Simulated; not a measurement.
# Charge state +1 of Zn_Al in AlN (F-43m), part 2 of 2

How does the lattice of AlN (F-43m) respond to Zn_Al at charge +1, and which states lie at the filling edge? The model is a cell of 54 host atoms with 1 Al taken out and 1 Zn put in.

Plane-wave PAW DFT, r2SCAN; relaxation and single points of a defect supercell at fixed charge in a uniform background.

So far: The structure; Relaxation, r2SCAN.

## 3. Single point

Level of this step: plane-wave PAW DFT, r2SCAN; single point of a charged defect supercell on the structure relaxed with r2SCAN; PAW set soft_1.

Defect states can disperse in a cell of this size, so the energy is taken again at a 2×2×2 shifted mesh, on the relaxed structure. This run also reports how far each state near the gap is spread, and the spin density at the nuclei.

The sampling is now a 2×2×2 shifted mesh.

qp1_M2.point/input.yaml reads:

```yaml
crystal:
  checkpoint: "../qp1_M2.relax.run"
  host: checkpoint
total_charge: 1
basis:
  ecutwfc: 500
  xc_grid: 2
hamiltonian:
  xc: r2scan
  pseudopotentials: { kind: paw, paw: { folder: soft_1 } }
kpoints:
  mp_grid: { grid: [2, 2, 2], shift: [0.5, 0.5, 0.5] }
magnetization:
  spin_polarized: true
  initial_magnetization: 2
  spin_locking: { lock_magnetization: hard }
scf:
  occupations: { method: fermi_dirac, width: 0.01 }
  max_iter: 100
output:
  forces: true
  eigenvalues: true
  charged_corrections:
    epsilon: 4.64
    static_epsilon: 8.51
    defect_position: [0.333333, 0.666667, 0.666667]
  eigenstates: { localisation: true }
  populations: true
  efg: {}
checkpoint:
  read: "../qp1_M2.relax.run"
  write: "../qp1_M2.point.run"
  compress: false
  write_wavefunctions: false
  write_every: 100000
```

Run with:

```console
dft run input.yaml --threads 4 --pin off --max-ram 7536MiB --backend cpu --events-out ev --progress --plain --runs-dir out
```

Numbers of over 12 decimals in the logs are rounded to 6 here.

The log of the run:

```text
[...]
crystal.checkpoint: the structure is that of <dir>, a `relax` run, at its step 6: its result, under r2scan at a charge of 1 e; 54 atoms read, 0 with a starting moment; crystal.structure_sha256 for this input is
[...]
Crystal: 54 atoms, lattice volume = 563.102 Å³
Basis set: ecut = 500 eV, 14331 PW (Γ), exchange–correlation on 144×144×144 points (8 copies of the dense FFT grid, shifted against one another)
Bands: 167, of which v1, the nominal top of the filled ones, is band 112 counted from 1 (111 counted from 0)
Symmetry: 1 space group operations
[...]
k-points: 4 of 8 (time reversal used)
[...]
Stability of the state it starts from, as read at its close in the collinear treatment: not read, because the mixer in use, unlike msr1, does not test its closes by its own steps (another_mixer); its run was given moments
Starting moments: Σ|m| = 2 μB on 54 of 54 sites; this step starts from the density that it was given
[...]
SCF iter  12: F=-27855.287973 eV  HF=-27855.287973 eV  |F-HF|=6.45e-9  |Δ(HF+E_count)|=   3.62e-8  Δρ=1.20e-6 (↑1.17e-6 ↓1.20e-6)  dr2=1.89e-8  dr2_τ=3.03e-10  dr2_m=3.96e-10  M=2.000 μB ∫|m|=2.174 μB  ethr=4.46e-11  ⟨swp⟩=3.5  Hψ=3184  notcnv=0
SCF 1 converged in 12 iterations: F = -27855.287973 eV  dr2 = 1.89e-8
[...]
this state was not tested for a lower state beside it, because the mixer in use, unlike msr1, does not test its closes by its own steps (another_mixer; see scf.mixing.algorithm and scf.lower_state_search)
SCF converged after 12 iterations
Magnetization: 2.0000 μB (113.0000 up, 111.0000 down)
Absolute magnetization: 2.1800 μB (∫|ρ↑−ρ↓|, with the PAW one-centre terms)
[...]
Per-site moments (μB) at R_I (Å): [(-1.3135389226409443e-5, 0.779412), (0.00156283, 0.776812), (-1.504670575870048e-5, 0.778528), [... 51 left out ...]
Free energy (F): -27855.287973 eV
[...]
Internal energy: -27855.287972 eV  (E = F + TS)
E sigma→0 (E₀):  -27855.287973 eV
Entropy (-TS):   -0.000001 eV (-0.000 meV/atom)
Fermi energy:    6.794198 (↑ 8.942204, ↓ 6.785484) eV
[...]
--- Forces (eV/Å), atoms counted from 1 ---
  atom   1  Al     0.05961465    -0.00269950     0.00833793
  atom   2  N     -0.08808678    -0.05963664    -0.05120608
  [... 2 atoms left out ...]
  atom   5  Al    -0.04114192     0.01975337    -0.28289502
  [... 7 atoms left out ...]
  atom  13  Al    -0.05043648    -0.28090280     0.02110290
  [... 4 atoms left out ...]
  atom  18  N      0.07400647     0.19611094     0.19480450
  [... 4 atoms left out ...]
  atom  23  Al     0.11259325    -0.40146597     0.11343260
  [... 6 atoms left out ...]
  atom  30  N      0.19513925     0.08525378     0.19594017
  atom  31  Al     0.11011777     0.11747181    -0.39170292
  [... 2 atoms left out ...]
  atom  34  N      0.19980340     0.20249954     0.07067557
  atom  35  Zn    -0.50109743    -0.50647387    -0.49111502
  atom  36  N      0.25054458     0.26053186     0.25460055
  [... 16 atoms left out ...]
  atom  53  Al    -0.39590757     0.11194500     0.10364676
  [... 1 atom left out ...]
  max |Σ_I F_I| component: 1.68e-2 eV/Å
--- PAW observables at the nuclei: V_zz in 10²¹ V/m², potentials from the cell's mean, atoms counted from 1 ---
  [... 8 lines on atoms farther from the defect left out ...]
  atom   5  Al V_zz =    +1.125767   η = 0.2580   by run symmetry: allowed
            electrostatic potential = -1230.966677 V   contact ρ = 10108.264344 e/Å³   contact ρ_s (e/Å³): all electrons -0.118501, valence -0.118448
  [... 14 lines on atoms farther from the defect left out ...]
  atom  13  Al V_zz =    +1.118147   η = 0.2514   by run symmetry: allowed
[...]
atom  18  N  V_zz =    +5.936965   η = 0.0392   by run symmetry: allowed
[...]
atom  23  Al V_zz =    +0.340681   η = 0.8259   by run symmetry: allowed
[...]
atom  30  N  V_zz =    +5.893827   η = 0.0408   by run symmetry: allowed
[...]
atom  31  Al V_zz =    +0.354253   η = 0.7616   by run symmetry: allowed
[...]
atom  34  N  V_zz =    +6.009509   η = 0.0387   by run symmetry: allowed
[...]
atom  35  Zn V_zz =    -4.980769   η = 0.0481   by run symmetry: allowed
[...]
atom  36  N  V_zz =    +3.762546   η = 0.0041   by run symmetry: allowed
[...]
atom  53  Al V_zz =    +0.348063   η = 0.7841   by run symmetry: allowed
[...]
--- Charged-cell corrections in eV (Makov–Payne, q = +1.000 e, ε = 4.640 of the electrons, 8.510 with the ions) ---
[...]
E_corr1          = +0.542727  (monopole, q²α_M/2εL)
  F Makov-Payne    = n/a  (the rows are of the electrons' constant alone; dft place-levels tells what screens the charge)
[...]
--- Band table (eV; the first three rows and the last of 8) ---
[...]
[... further k-points left out ...]
--- Löwdin populations: 54 sites ---
  site symbol       q [e]    m [muB]
     0     Al      1.8760    -0.0005
     1      N      6.0394     0.0023
  [... 2 atoms left out ...]
     4     Al      1.8985    -0.0158
  [... 7 atoms left out ...]
    12     Al      1.8985    -0.0157
  [... 4 atoms left out ...]
    17      N      5.9796     0.4201
  [... 4 atoms left out ...]
    22     Al      1.8949    -0.0094
  [... 6 atoms left out ...]
    29      N      5.9809     0.4175
    30     Al      1.8950    -0.0094
  [... 2 atoms left out ...]
    33      N      5.9772     0.4246
    34     Zn     10.4507     0.0323
    35      N      6.0718     0.2475
  [... 16 atoms left out ...]
    52     Al      1.8949    -0.0094
  [... 1 atom left out ...]
  spilling = 0.007919 (of n_electrons = 224.000000)
```

The job ended after 2 min (4 threads of Arm Neoverse V1, shared host; peak memory 3 GiB).

Under r2SCAN at a 2×2×2 shifted mesh the largest force component on this structure is 0.51 eV/Å, so it isn't at rest in these settings.

From eigenstates.tsv, first k-point; energies on the run's zero. The participation number counts the atoms that a state is spread over, of 54; bands count from 0.

```
spin  band  energy (eV)  occupation  participation  largest share on  share
down   105        6.406        1.00           28.7               N50   0.06
down   106        6.439        1.00           28.7               N16   0.07
down   107        6.440        1.00           28.5               N12   0.06
down   108        6.631        1.00           25.6               N10   0.07
down   109        6.631        1.00           25.6               N10   0.07
down   110        6.668        1.00            7.8               N36   0.30
down   111        7.318        0.00            6.4               N30   0.29
down   112        7.324        0.00            6.3               N34   0.32
down   113       11.931        0.00           49.5               Al9   0.03
down   114       11.991        0.00           49.8              Al11   0.03
down   115       11.991        0.00           49.8              Al15   0.03
  up   107        6.373        1.00           24.2               N38   0.09
  up   108        6.373        1.00           24.2               N28   0.09
  up   109        6.486        1.00           24.1               N34   0.11
  up   110        6.487        1.00           23.9               N30   0.10
  up   111        6.677        1.00           33.9               N34   0.05
  up   112        6.677        1.00           33.8               N30   0.05
  up   113       11.894        0.00           49.2              Zn35   0.03
  up   114       11.978        0.00           49.9               Al9   0.03
  up   115       11.979        0.00           49.8              Al15   0.03
  up   116       12.014        0.00           52.6              Zn35   0.03
  up   117       12.742        0.00           48.5              Al11   0.03
```

Under r2SCAN at the first k-point of a 2×2×2 shifted mesh, the highest filled state is spin up, spread over 34 of 54 atoms, and the lowest empty one, 0.64 eV above it, is spin down, spread over 6 of 54 atoms.

Löwdin populations of the atoms near the centre, and their excess over far atoms of the same element, which can also hold differences between inequivalent host sites (the log counts sites from 0):

```
atom  distance from the centre (Å)  electrons  excess
Zn35                          0.06     10.451       -
 N36                          1.98      6.072   0.043
 N18                          2.01      5.980  -0.049
 N30                          2.02      5.981  -0.048
 N34                          2.02      5.977  -0.051
Al23                          3.10      1.895   0.020
Al31                          3.10      1.895   0.020
Al53                          3.10      1.895   0.020
```

The largest moments in the atoms' spheres: N34 0.29, N18 0.29, N30 0.29, N36 0.17, Zn35 0.11, N42 0.08 μB.

Contact couplings A = (2/3) μ0 ge μB gN μN ρs / (2S h), for each element's most abundant magnetic isotope:

```
atom  isotope  distance from the centre (Å)  contact spin density (e/Å³)  A (MHz)
Zn35     67Zn                          0.06                        -2.71    -56.2
Al21     27Al                          3.11                       -0.119    -10.3
Al51     27Al                          3.12                       -0.119    -10.3
 Al5     27Al                          3.11                       -0.119    -10.2
Al47     27Al                          3.12                       -0.118    -10.2
Al13     27Al                          3.11                       -0.118    -10.2
Al25     27Al                          3.11                       -0.117    -10.1
Al33     27Al                          3.14                       -0.100     -8.7
Al17     27Al                          3.13                      -0.0992     -8.6
Al29     27Al                          3.14                      -0.0987     -8.5
```

From the caveats of place-levels on the r2SCAN run of this state at a 2×2×2 shifted mesh, each cut to its opening words:

- charge +1 (2 μB): its alignment with the host at atomic sites is doubtful: the mean over the far sites moves by -0.1890 eV from their farther parts to their nearer, more than [...]
- charge +1 (2 μB): the host's ions (past the first shell or, of a walk that freed a part, those that it held) aren't shown at rest: they stand up to 0.049 Å off their sites, 0.94 [...]
- charge +1 (2 μB): flagged: stability check not made

## 4. Outcome

| Item | Value |
| --- | --- |
| charge | +1 |
| total moment | 2.00 μB, locked in the input |
| energy gained in the first finished relaxation of this state as set up | 1.99 eV, from the randomly displaced start |
| largest displacement from the ideal sites | 0.13 Å |
| neighbours of Zn35 | N 1.92, N 2.04, N 2.04, N 2.04, Al 3.05, Al 3.05, Al 3.05, Al 3.11 Å |
| correction by place-levels, image charge and alignment (r2SCAN) | 0.26 eV |
| move of Zn35 off its site | 0.06 Å |
| highest filled state at the first k-point | spin up, spread over 34 of 54 atoms |
| lowest empty state at the first k-point | 0.64 eV above it, spin down, spread over 6 of 54 atoms |
| largest moment in an atom's sphere | 0.29 μB on N34; 2 others come within a tenth of that |

**Reading.** At charge +1 the cell relaxes by 1.99 eV from its start (a figure that depends in part on that start) in its first finished relaxation; after the last one (r2SCAN) atoms stand up to 0.13 Å from the ideal sites; at the first k-point the highest filled state is spread over 34 of 54 atoms and the lowest empty one lies 0.64 eV above it. place-levels (r2SCAN) holds charge +1 at 2 μB (lowest) and 0 μB (0.08 eV over the lowest), and puts (+1/0) at 0.04 eV above the valence top, with a gap of 3.92 eV. The energy fell by 1.988 eV from the randomly displaced start; against the sites as typed, N34 ends farthest off, by 0.13 Å, once the mean shift is taken out. Against a neutral run at the same places, place-levels reads the difference in charge as narrow (1.14 Å where it is widest against the cell, wide from 1.31 Å); the carrier so read can be that of either run. Keep in mind: r2SCAN makes the gap too small and tends to spread out bound carriers; force components of up to 0.51 eV/Å remain in a run at the final settings.

[Logs are printed without paths, hosts, clocks, repeated set-up lines and the standing remarks that a program may print on its own settings, such as how far it seeks lower states.]

[Hosts, paths, dates, database ids (printed as entryN), source tags and the programs' standing remarks are cut or masked in the printed files.]

[A defect's name tells the site on which it was built; relaxed atoms can leave that site.]

[For some hosts the program warned that the k-mesh of the response run may be too coarse for force constants and the static dielectric constant; such warnings are not shown here.]
